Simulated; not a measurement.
Computed results, one entry a study.

```
Sr2Fe2O5 (C2/m): relaxation for a chemical potential
1.0
     3.85129   -8.10180   -0.02051
     3.85129    8.10180   -0.02051
    -3.82515    0.00000    3.92588
Sr Fe O
4 4 10
Direct
  0.59701 0.87923 0.97657
  0.40299 0.12077 0.02343
  0.12077 0.40299 0.02343
  0.87923 0.59701 0.97657
  0.50000 0.00000 0.50000
  0.00000 0.50000 0.50000
  0.18453 0.18453 0.50038
  0.81547 0.81547 0.49962
  0.24985 0.75015 0.00000
  0.75557 0.24443 0.50000
  0.24443 0.75557 0.50000
  0.75015 0.24985 0.00000
  0.62300 0.83961 0.49937
  0.37700 0.16039 0.50063
  0.16039 0.37700 0.50063
  0.83961 0.62300 0.49937
  0.17006 0.17006 0.84120
  0.82994 0.82994 0.15880
# method: plane-wave PAW DFT, r2SCAN; relaxation of a reference phase for chemical potentials; PAW set soft_1
# program: unnamed code
# settings: cutoff 500 eV, 5×5×7 k-mesh, smearing width 0.01 eV, PAW set soft 1, starting moments on Fe, summing to 16 μB
# cost: 1 run, 24 min in all on 4 threads of Arm Neoverse V2, shared host (the runs of this entry)
# notes: In doubt: warnings of the run leave room for a lower electronic state, so energies may not be the lowest and differences between runs may mislead; on Fe and Co compounds r2SCAN can change the orbital order between nearby geometries, unless the shell is half filled, which bears on forces and vibrations. The run is spin-polarised, with a total moment of 18.87 μB a cell (absolute 19.01). The program’s warnings: other magnetic order.
# formation energy from Sr (fcc), Fe (bcc) and O (O2 molecule): -2.309 eV/atom
# volume per atom, start and end: 14.12 and 13.54 Å³
# cell vectors at the end, lengths: 8.971, 8.971, 5.481 Å
# total moment per atom: 1.05 μB
```

[Logs are printed without paths, hosts, clocks, repeated set-up lines and the standing remarks that a program may print on its own settings, such as how far it seeks lower states.]

[Hosts, paths, dates, database ids (printed as entryN), source tags and the programs' standing remarks are cut or masked in the printed files.]
